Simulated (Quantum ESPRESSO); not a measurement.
# S K ELNES/XANES of Cu3AsS4 (P-43m) from DFT, part 2 of 3

Aim: the near-edge shape at the S K edge of Cu3AsS4 (P-43m), and what the core hole does to it.

Quantum ESPRESSO 7.5; X-ray absorption near-edge structure, plane-wave PAW PBEsol, one-electron final states by a Lanczos continued fraction.

So far. Step 2 (The field without a hole): The mesh shows no gap, so the system is treated as a metal and the core electron is put at the Fermi level (neutral cell). Step 3 (Spectrum without a core hole, S atom 5): Main maxima below 24 eV (height): 0.5 eV (1.03), 2.7 eV (1.43), 6.2 eV (1.28), 8.2 eV (1.46), 9.2 eV (1.37), 17.2 eV (1.12) and 18.7 eV (1.10). A K edge sees empty p states on the absorber.

## Step 6: The atom with a core hole

Level of this step: all-electron atom with a core hole and its PAW potential, PBEsol, scalar-relativistic (Quantum ESPRESSO).

The frozen core must hold the hole, so the absorber gets a data set of its own.

Contents of S.pbesol-nl-kjpaw-1sch.ld1.in:

```
&input
   title='S', zed=16., rel=1, iswitch=3, dft='PBESOL',
   config='1s1 2s2 2p6 3s2 3p5 3d-1'
/
&inputp
   file_pseudopw='S.pbesol-nl-kjpaw-1sch.UPF', author='',
   lpaw=.true.,
   pseudotype=3,
   lloc=2,
   which_augfun='PSQ',
   rmatch_augfun_nc=.true.,
   nlcc=.true.,
   new_core_ps=.true.,
   rcore=1.5,
   tm=.true.,
   zval=7,
   lgipaw_reconstruction=.true., use_paw_as_gipaw=.true.
/
5
3S  1  0  2.00  0.00  1.50  1.70  0.0
3S  1  0  0.00  6.00  1.50  1.70  0.0
3P  2  1  5.00  0.00  1.50  1.70  0.0
3P  2  1  0.00  3.00  1.50  1.70  0.0
3D  3  2  0.00  1.50  1.60  1.60  0.0
```

Run with:

```bash
ld1.x < S.pbesol-nl-kjpaw-1sch.ld1.in > S.pbesol-nl-kjpaw-1sch.ld1.out
```

Output:

```text
     [... banner and references ...]
PAW data will be used for GIPAW calculation
     --------------------------- All-electron run ----------------------------

     S
     scalar relativistic calculation

     atomic number is 16.00
     dft =PBESOL   lsd =0 sic =0 latt =0  beta=0.20 tr2=1.0E-14
     Exchange-correlation= PBESOL
                           (   1   4  10   8   0   0   0)
     mesh =1151 r(mesh) =  99.72449 a.u. xmin = -7.00 dx = 0.01250
     1 Ry =  13.60569312 eV, c = 137.03599908

     n l     nl                  e(Ry)          e(Ha)          e(eV)
     1 0     1S 1( 1.00)      -188.6036       -94.3018     -2566.0827
     2 0     2S 1( 2.00)       -17.7935        -8.8968      -242.0934
     2 1     2P 1( 6.00)       -14.1037        -7.0518      -191.8906
[...]
final scf error:  3.3E-15 reached in  33 iterations

     Etot =    -614.810797 Ry,    -307.405399 Ha,   -8364.927035 eV

     Ekin =     616.341906 Ry,     308.170953 Ha,    8385.758831 eV
     Encl =   -1502.188738 Ry,    -751.094369 Ha,  -20438.318980 eV
     Eh   =     312.673093 Ry,     156.336546 Ha,    4254.134147 eV
     Exc  =     -41.637058 Ry,     -20.818529 Ha,    -566.501032 eV

     normalization and overlap integrals

     s(1S/1S) =  1.000000  <r> =   0.0952  <r2> =    0.0122  r(max) =   0.0625
     s(1S/2S) = -0.001140
     s(1S/3S) = -0.000360
     s(2S/2S) =  1.000000  <r> =   0.4562  <r2> =    0.2472  r(max) =   0.3734
     s(2S/3S) = -0.000194
     s(2P/2P) =  1.000000  <r> =   0.4088  <r2> =    0.2080  r(max) =   0.3019
     s(2P/3P) = -0.000143
     s(3S/3S) =  1.000000  <r> =   1.5701  <r2> =    2.8710  r(max) =   1.3033
     s(3P/3P) =  1.000000  <r> =   1.8378  <r2> =    4.0706  r(max) =   1.4225

[...]
final scf error:  3.3E-15 reached in  33 iterations

     Etot =    -614.810797 Ry,    -307.405399 Ha,   -8364.927035 eV

     Ekin =     616.341906 Ry,     308.170953 Ha,    8385.758831 eV
     Encl =   -1502.188738 Ry,    -751.094369 Ha,  -20438.318980 eV
     Eh   =     312.673093 Ry,     156.336546 Ha,    4254.134147 eV
     Exc  =     -41.637058 Ry,     -20.818529 Ha,    -566.501032 eV

     normalization and overlap integrals

     s(1S/1S) =  1.000000  <r> =   0.0952  <r2> =    0.0122  r(max) =   0.0625
     s(1S/2S) = -0.001140
     s(1S/3S) = -0.000360
     s(2S/2S) =  1.000000  <r> =   0.4562  <r2> =    0.2472  r(max) =   0.3734
     s(2S/3S) = -0.000194
     s(2P/2P) =  1.000000  <r> =   0.4088  <r2> =    0.2080  r(max) =   0.3019
     s(2P/3P) = -0.000143
     s(3S/3S) =  1.000000  <r> =   1.5701  <r2> =    2.8710  r(max) =   1.3033
     s(3P/3P) =  1.000000  <r> =   1.8378  <r2> =    4.0706  r(max) =   1.4225

     ------------------------ End of All-electron run ------------------------

     ---------------------- Testing the pseudopotential ----------------------

     S
     scalar relativistic calculation

     atomic number is 16.00   valence charge is  7.00
     dft = SLA  PW   PSX  PSC   lsd =0 sic =0 latt =0  beta=0.20 tr2=1.0E-14
     mesh =1151 r(mesh) =  99.72449 xmin = -7.00 dx = 0.01250

     n l     nl             e AE (Ry)        e PS (Ry)    De AE-PS (Ry)
     1 0     3S   1( 2.00)       -1.44684       -1.44684        0.00001
     2 1     3P   1( 5.00)       -0.63745       -0.63746        0.00000

     eps = 9.9E-15  iter = 34

     Etot =    -614.810797 Ry,    -307.405399 Ha,   -8364.927035 eV
     Etotps =   -64.585823 Ry,     -32.292912 Ha,    -878.734889 eV

     Ekin =      37.616443 Ry,      18.808221 Ha,     511.797775 eV
     Encl =     -85.873735 Ry,     -42.936867 Ha,   -1168.371683 eV
     Ehrt =      25.308523 Ry,      12.654262 Ha,     344.339998 eV
     Ecxc =     -41.637054 Ry,     -20.818527 Ha,    -566.500979 eV
     (Ecc =      -0.183860 Ry,      -0.091930 Ha,      -2.501540 eV)

     ---------------------- End of pseudopotential test ----------------------
```

Elapsed: 0.9 s, on 1 MPI rank of Intel Xeon 6975P-C (Granite Rapids), shared host; peak memory 0.12 GiB.

Removing the core electron and adding it to the valence shell costs the free atom 2476.3 eV.

## Step 7: Supercell with XCH, S atom 5

The holes are 7.4 Å apart. The excited electron is kept in the cell, where it fills the lowest empty states and screens the hole.

Contents of scf.in:

```
&control
   calculation='scf', prefix='x', pseudo_dir='../pp', outdir='tmp', tprnfor=.true.
/
&system
   ibrav=0, nat=16, ntyp=4, nbnd=78
   ecutwfc=45, ecutrho=260
   occupations='smearing', smearing='mv', degauss=0.015
/
&electrons
   conv_thr=1.6e-07, electron_maxstep=120
   mixing_beta=0.5
/
ATOMIC_SPECIES
As 1.0 As.pbesol-n-kjpaw.UPF
Cu 1.0 Cu.pbesol-dn-kjpaw.UPF
S0 1.0 S.pbesol-nl-kjpaw-1sch.UPF
S 1.0 S.pbesol-nl-kjpaw.UPF
CELL_PARAMETERS angstrom
  5.25920823 0.00000000 5.25920823
  0.00000000 5.25920823 5.25920823
  -5.25920823 0.00000000 5.25920823
ATOMIC_POSITIONS crystal
As   0.00000000 0.00000000 0.00000000
As   0.50000000 0.00000000 0.50000000
Cu   0.50000000 0.00000000 0.00000000
Cu   0.00000000 0.00000000 0.50000000
Cu   0.00000000 0.50000000 0.50000000
Cu   0.50000000 0.50000000 0.00000000
Cu   0.00000000 0.50000000 0.00000000
Cu   0.50000000 0.50000000 0.50000000
S0   0.12633884 0.25267768 0.87366116
S    0.62633884 0.25267768 0.37366116
S    0.62098348 0.25267768 0.87366116
S    0.12098348 0.25267768 0.37366116
S    0.12633884 0.74732232 0.37901652
S    0.62633884 0.74732232 0.87901652
S    0.12633884 0.74732232 0.87366116
S    0.62633884 0.74732232 0.37366116
K_POINTS automatic
5 5 5 0 0 0
```

Run with:

```bash
OMP_NUM_THREADS=1 mpirun --oversubscribe --bind-to none -np 4 pw.x -nk 4 -in scf.in > scf.out
```

Output:

```text
     [... banner and references ...]
[banner, memory and clock lines left out]
using ibrav=0 with symmetry is DISCOURAGED, use correct ibrav instead

     G-vector sticks info

     bravais-lattice index     =            0
     lattice parameter (alat)  =      14.0551  a.u.
     unit-cell volume          =    1963.3047 (a.u.)^3
     number of atoms/cell      =           16
     number of atomic types    =            4
     number of electrons       =       125.00
     number of Kohn-Sham states=           78
     kinetic-energy cutoff     =      45.0000  Ry
     charge density cutoff     =     260.0000  Ry
     scf convergence threshold =      1.6E-07
     mixing beta               =       0.5000
     number of iterations used =            8  plain     mixing
     Exchange-correlation= SLA  PW   PSX  PSC
                           (   1   4  10   8   0   0   0)

     celldm(1)=  14.055109  celldm(2)=   0.000000  celldm(3)=   0.000000
     celldm(4)=   0.000000  celldm(5)=   0.000000  celldm(6)=   0.000000

     crystal axes: (cart. coord. in units of alat)
               a(1) = (   0.707107   0.000000   0.707107 )
               a(2) = (   0.000000   0.707107   0.707107 )
               a(3) = (  -0.707107   0.000000   0.707107 )

     reciprocal axes: (cart. coord. in units 2 pi/alat)
               b(1) = (  0.707107 -0.707107  0.707107 )
               b(2) = (  0.000000  1.414214 -0.000000 )
               b(3) = ( -0.707107 -0.707107  0.707107 )

     PseudoPot. #1 for As:     Pseudo is Projector augmented-wave + core cor, Zval =  5.0

     PseudoPot. #2 for Cu:     Pseudo is Projector augmented-wave + core cor, Zval = 11.0

[...]
Davidson diagonalization with overlap
     ethr =  3.31E-10,  avg # of iterations =  3.8

     End of self-consistent calculation

          k = 0.0000 0.0000 0.0000 (  9841 PWs)   bands (ev):

    -9.7126  -8.0305  -7.2721  -6.2039  -6.2039  -6.0197  -5.8458  -5.8458
    -3.6133  -3.2478   0.0704   0.0704   0.2205   1.1153   1.1153   1.3696
     1.9352   1.9352   2.3560   2.3560   2.8268   3.1069   3.1069   3.1972
[...]
6.6034   6.9925   7.0134   7.0134   7.1350   7.4731   7.5069   7.5069
     8.6179   8.7857   8.7857   9.3374   9.5841   9.5841  10.0680  11.1563
    11.1563  11.2934  11.6047  11.6047  12.0073  12.0444

     [... bands of 18 further k-points ...]

     the Fermi energy is     7.4320 ev

!    total energy              =   -2127.93145297 Ry
     total all-electron energy =    -35076.455562 Ry
     estimated scf accuracy    <       0.00000004 Ry
     smearing contrib. (-TS)   =       0.00180892 Ry
     internal energy E=F+TS    =   -2127.93326189 Ry

     The total energy is F=E-TS. E is the sum of the following terms:
     one-electron contribution =    -361.18783182 Ry
     hartree contribution      =     301.58786741 Ry
     xc contribution           =    -329.27166324 Ry
     ewald contribution        =    -557.93253668 Ry
     one-center paw contrib.   =   -1181.12909756 Ry

     convergence has been achieved in  11 iterations

     Forces acting on atoms (cartesian axes, Ry/au):

     atom    1 type  1   force =    -0.05517425   -0.05517425   -0.05517425
     atom    2 type  1   force =     0.00291572    0.00291572    0.00291572
     atom    3 type  2   force =     0.01620146   -0.01565380    0.01620146
[...]
atom   15 type  4   force =     0.01005773   -0.01158247   -0.01158247
     atom   16 type  4   force =     0.00589358   -0.00746209   -0.00746209

     Total force =     0.149402     Total SCF correction =     0.000467

     XML data file, charge density, pseudopotentials, collected wavefunctions
```

It took 96 s on 4 MPI ranks; peak memory 0.37 GiB.

Energy with the hole: -477239.490 eV, cores included.

## Step 8: Spectrum with XCH, S atom 5

The Lanczos recursion gives the spectrum without computing empty bands; each polarisation needs a run of its own on the full k mesh. xe0 is set between filled and empty states, and states below it are cut, here at the Fermi level, which holds the excited electron. The file of filecore holds the core orbital, taken from the hole-free data set.

Contents of xspectra.in:

```
&input_xspectra
   calculation='xanes_dipole', edge='K'
   prefix='x', outdir='tmp', xiabs=3, xe0=7.432
   xonly_plot=.false., x_save_file='xanes.sav'
   xniter=3000, xcheck_conv=20, xerror=0.005
   xcoordcrys=.false., xepsilon(1)=1, xepsilon(2)=0, xepsilon(3)=0
/
&plot
   xnepoint=413, xemin=-10, xemax=45, terminator=.true., cut_occ_states=.true.
   xgamma=0.4
/
&pseudos
   filecore='../S.wfc'
/
&cut_occ
   cut_desmooth=0.1, cut_stepl=0.05, cut_stepu=0.05, cut_ierror=1e-5
/
6 6 6 0 0 0
```

Run with:

```bash
OMP_NUM_THREADS=1 mpirun --oversubscribe --bind-to none -np 4 xspectra.x -nk 4 -in xspectra.in > xspectra.out
```

Output:

```text
     [... banner and references ...]
Reading input_file

     calculation: xanes_dipole

     xepsilon  [cartesian coordinates]:   1.000000   0.000000   0.000000

     xonly_plot: FALSE
        => complete calculation: Lanczos + spectrum plot

     filecore (core-wavefunction file): ../S.wfc

     main plot parameters:
        cut_occ_states: TRUE
        gamma_mode:  constant
        -> using xgamma [eV]:  0.40
        xemin [eV]: -10.00
        xemax [eV]:  45.00
        xnepoint:  413
        xe0 [eV]:   7.432000 (energy zero read in input file)

     WARNING: variable ef_r is obsolete

                      Reading SCF save directory: x.save

     tmp/x.save/

     Exchange-correlation= PBESOL
                           (   1   4  10   8   0   0   0)

     G-vector sticks info

                           Getting the Fermi energy

     From SCF save directory:
        ehomo [eV]:    7.7513 (highest occupied level)
        elumo [eV]:    7.8512 (lowest occupied level)
        ef    [eV]:    7.7513

     -> ef (in eV) will be written in x_save_file

                           Energy zero of the spectrum

     -> ef will NOT be used as energy zero of the spectrum
       (because xe0 read in input file)

     G-vector sticks info

     bravais-lattice index     =            0
     lattice parameter (alat)  =      14.0551  a.u.
     unit-cell volume          =    1963.3047 (a.u.)^3
     number of atoms/cell      =           16
     number of atomic types    =            4
     number of electrons       =       125.00
     number of Kohn-Sham states=           78
     kinetic-energy cutoff     =      45.0000  Ry
     charge density cutoff     =     260.0000  Ry
     Exchange-correlation= PBESOL
                           (   1   4  10   8   0   0   0)

     celldm(1)=  14.055109  celldm(2)=   0.000000  celldm(3)=   0.000000
     celldm(4)=   0.000000  celldm(5)=   0.000000  celldm(6)=   0.000000

     crystal axes: (cart. coord. in units of alat)
               a(1) = (   0.707107   0.000000   0.707107 )
               a(2) = (   0.000000   0.707107   0.707107 )
               a(3) = (  -0.707107   0.000000   0.707107 )

     reciprocal axes: (cart. coord. in units 2 pi/alat)
               b(1) = (  0.707107 -0.707107  0.707107 )
               b(2) = (  0.000000  1.414214 -0.000000 )
               b(3) = ( -0.707107 -0.707107  0.707107 )

     PseudoPot. #1 for As:     Pseudo is Projector augmented-wave + core cor, Zval =  5.0

     PseudoPot. #2 for Cu:     Pseudo is Projector augmented-wave + core cor, Zval = 11.0

     ../pp/S.pbesol-nl-kjpaw-1sch.UPF
     Pseudo is Projector augmented-wave + core cor, Zval =  7.0
     Shape of augmentation charge: PSQ
     Using radial grid of 1151 points,  4 beta functions with:
                l(1) =   0
                l(2) =   0
                l(3) =   1
                l(4) =   1
     Q(r) pseudized with 0 coefficients

     ../pp/S.pbesol-nl-kjpaw.UPF
     Pseudo is Projector augmented-wave + core cor, Zval =  6.0
     Shape of augmentation charge: PSQ
     Using radial grid of 1151 points,  4 beta functions with:
                l(1) =   0
                l(2) =   0
                l(3) =   1
                l(4) =   1
     Q(r) pseudized with 0 coefficients

     atomic species   valence    mass     pseudopotential
     As                5.00     1.00000     As( 1.00)
     Cu               11.00     1.00000     Cu( 1.00)
     S0                7.00     1.00000     S ( 1.00)
     S                 6.00     1.00000     S ( 1.00)

      6 Sym. Ops. (no inversion) found

   Cartesian axes

     site n.     atom                  positions (alat units)
         1        As     tau(   1) = (   0.0000000   0.0000000   0.0000000  )
         2        As     tau(   2) = (   0.0000000   0.0000000   0.7071068  )
         3        Cu     tau(   3) = (   0.3535534   0.0000000   0.3535534  )
         4        Cu     tau(   4) = (  -0.3535534   0.0000000   0.3535534  )
         5        Cu     tau(   5) = (  -0.3535534   0.3535534   0.7071068  )
[...]
13        S      tau(  13) = (  -0.1786701   0.5284367   0.8857769  )
        14        S      tau(  14) = (  -0.1786701   0.5284367   1.5928837  )
        15        S      tau(  15) = (  -0.5284367   0.5284367   1.2355435  )
        16        S      tau(  16) = (   0.1786701   0.5284367   1.2355435  )

     number of k points=   216  Marzari-Vanderbilt smearing, width (Ry)=  0.0150

     Number of k-points >= 100: set verbosity='high' to print them.

     Dense  grid:   138863 G-vectors     FFT dimensions: (  75,  75,  75)

     Smooth grid:    79915 G-vectors     FFT dimensions: (  64,  64,  64)

     The potential is recalculated from file :
     tmp/x.save/charge-density

     Starting wfcs are   94 atomic wfcs
     Checking if some PAW data can be deallocated...

               Reading core wavefunction file for the absorbing atom

     ../S.wfc successfully read

                              Attributing the PAW radii
                     for the absorbing atom [units: Bohr radius]

        PAW proj 1: r_paw(l= 0)= 2.55  (1.5*r_cut)
        PAW proj 2: r_paw(l= 0)= 2.55  (1.5*r_cut)
        PAW proj 3: r_paw(l= 1)= 2.55  (1.5*r_cut)
        PAW proj 4: r_paw(l= 1)= 2.55  (1.5*r_cut)

        NB: The calculation will not necessary use all these r_paw values.
            - For a edge in the electric-dipole approximation,
              only the r_paw(l=1) values are used.
            - For a K edge in the electric-quadrupole approximation,
              only the r_paw(l=2) values are used.

            - For a L2 or L3 edge in the electric-quadrupole approximation,

              all projectors (s, p and d) are used.

                          Starting XANES calculation
                     in the electric dipole approximation

     Method of calculation based on the Lanczos recursion algorithm
        - STEP 1: Construction of a kpoint-dependent Lanczos basis,
          in which the Hamiltonian is tridiagonal (each 'iter'
          corresponds to the calculation of one more Lanczos vector)
        - STEP 2: Calculation of the cross-section as a continued fraction
          averaged over the k-points.

     ... Begin STEP 1 ...

        Radial transition matrix element(s) used in the calculation of the
        initial vector of the Lanczos basis (|tilde{phi}_abs> normalized)
        | For PAW proj. (l=1) #1: radial matrix element =   0.019920229
        | For PAW proj. (l=1) #2: radial matrix element =   0.028227733

NB: the    54 k-point are not all listed below because npool=  4
        |-------------------------------------------------------------
        ! k-point #     1:  ( 0.0000,  0.0000,  0.0000),  0.0093,   1
        |-------------------------------------------------------------
 okvan= T
        |   Norm of the initial Lanczos vector: 0.18783274E-01
        |   Estimated error at iter     20:   1.00574819
        |   Estimated error at iter     40:   0.34741297
        |   Estimated error at iter     60:   0.27598355
        |   Estimated error at iter     80:   0.13213041
        |   Estimated error at iter    100:   0.15891422
[...]
!   => CONVERGED at iter    400 with error=  0.00452477
        |-------------------------------------------------------------
        ! k-point #     2:  (-0.1179, -0.1179,  0.1179),  0.0093,   1
        |-------------------------------------------------------------
 okvan= T
        |   Norm of the initial Lanczos vector: 0.18785397E-01
[...]
!   => CONVERGED at iter    420 with error=  0.00489723
        |-------------------------------------------------------------
     [... 51 further k-points ...]
        ! k-point #    54:  (-0.4714, -0.2357,  0.7071),  0.0093,   1
        |-------------------------------------------------------------
 okvan= T
        |   Norm of the initial Lanczos vector: 0.18785804E-01
[...]
|   Estimated error at iter    340:   0.01057743
        |   Estimated error at iter    360:   0.00787151
        |   Estimated error at iter    380:   0.00794604
        !   => CONVERGED at iter    400 with error=  0.00383996

     Results of STEP 1 successfully written in x_save_file
     x_save_file name:
     ->  xanes.sav
     x_save_file version:  2

     ... End STEP 1 ...

     ... Begin STEP 2 ...

     The spectrum is calculated using the following parameters:
        xe0 [eV]:    7.4320
        the occupied states are elimintate from the spectrum
        xemin [eV]: -10.00
        xemax [eV]:  45.00
        xnepoint:  413
        constant broadening parameter [eV]:    0.400
        Core level energy [eV]:  -2472.
         (from electron binding energy of neutral atoms in X-ray data booklet)

     Cross-section successfully written in xanes.dat

     ... End STEP 2 ...

                                END JOB XSpectra
```

Wall time 4 min (4 MPI ranks); peak memory 0.22 GiB.

The S K spectrum, S atom 5, excited-electron core hole (neutral cell) (energy from the energy zero of the input (xe0, at the border of filled and empty states); intensity scaled to a mean of 1 over the first 20 eV; the points at xe0, where the cut of filled states can leave a spike, are interpolated):

| E (eV) | intensity |
| --- | --- |
| -2.0 | 0.07 |
| -1.0 | 0.16 |
| 0.0 | 0.70 |
| 1.0 | 0.48 |
| 2.0 | 0.89 |
| 3.0 | 0.81 |
| 4.0 | 0.91 |
| 5.0 | 1.55 |
| 6.0 | 1.22 |
| 7.0 | 1.41 |
| 8.0 | 1.47 |
| 9.0 | 1.13 |
| 10.0 | 0.82 |
| 11.0 | 0.76 |
| 12.0 | 0.72 |
| 13.0 | 0.74 |
| 14.0 | 0.96 |
| 15.0 | 1.05 |
| 16.0 | 1.07 |
| 17.0 | 1.19 |
| 18.0 | 1.05 |
| 19.0 | 0.89 |
| 20.0 | 0.79 |
| 21.0 | 0.81 |
| 22.0 | 0.77 |
| 23.0 | 0.67 |
| 24.0 | 0.87 |
| 25.0 | 0.82 |
| 26.0 | 0.78 |
| 27.0 | 0.78 |
| 28.0 | 0.92 |
| 29.0 | 1.04 |
| 30.0 | 1.22 |
| 31.0 | 1.27 |
| 32.0 | 1.14 |

Main maxima below 24 eV (height): 0.3 eV (0.91), 2.5 eV (1.01), 5.0 eV (1.55), 7.6 eV (1.55), 14.8 eV (1.07) and 17.1 eV (1.20). 

The total-energy difference is 2479.22 eV. One term is added: -16.94 eV, since the hole is spin-paired here and a spin-polarised one costs that much less in the free atom (computed apart). The photon energy is then 2462.28 eV. The functional leaves an error in such absolute values: in the free atom PBEsol prices this hole 4.4 eV below PBE (computed apart), and PBE is itself good to a few eV.

(Continued in part 3 of 3.)

[Banner, clock and machine lines of the logs are left out without a mark of their own.]

[Logs are printed without paths, hosts, clocks, repeated set-up lines and the standing remarks that a program may print on its own settings, such as how far it seeks lower states.]

[Hosts, paths, dates, database ids (printed as entryN), source tags and the programs' standing remarks are cut or masked in the printed files.]

[Lists of maxima count a maximum above −3 eV only where it reaches 4 % of the highest in the window and stands out from its surroundings by 2 % of it (1.5 % where it reaches 55 %); shoulders and weaker maxima are passed over, and of the rest the first, up to two pre-edge ones and the few strongest are named.]
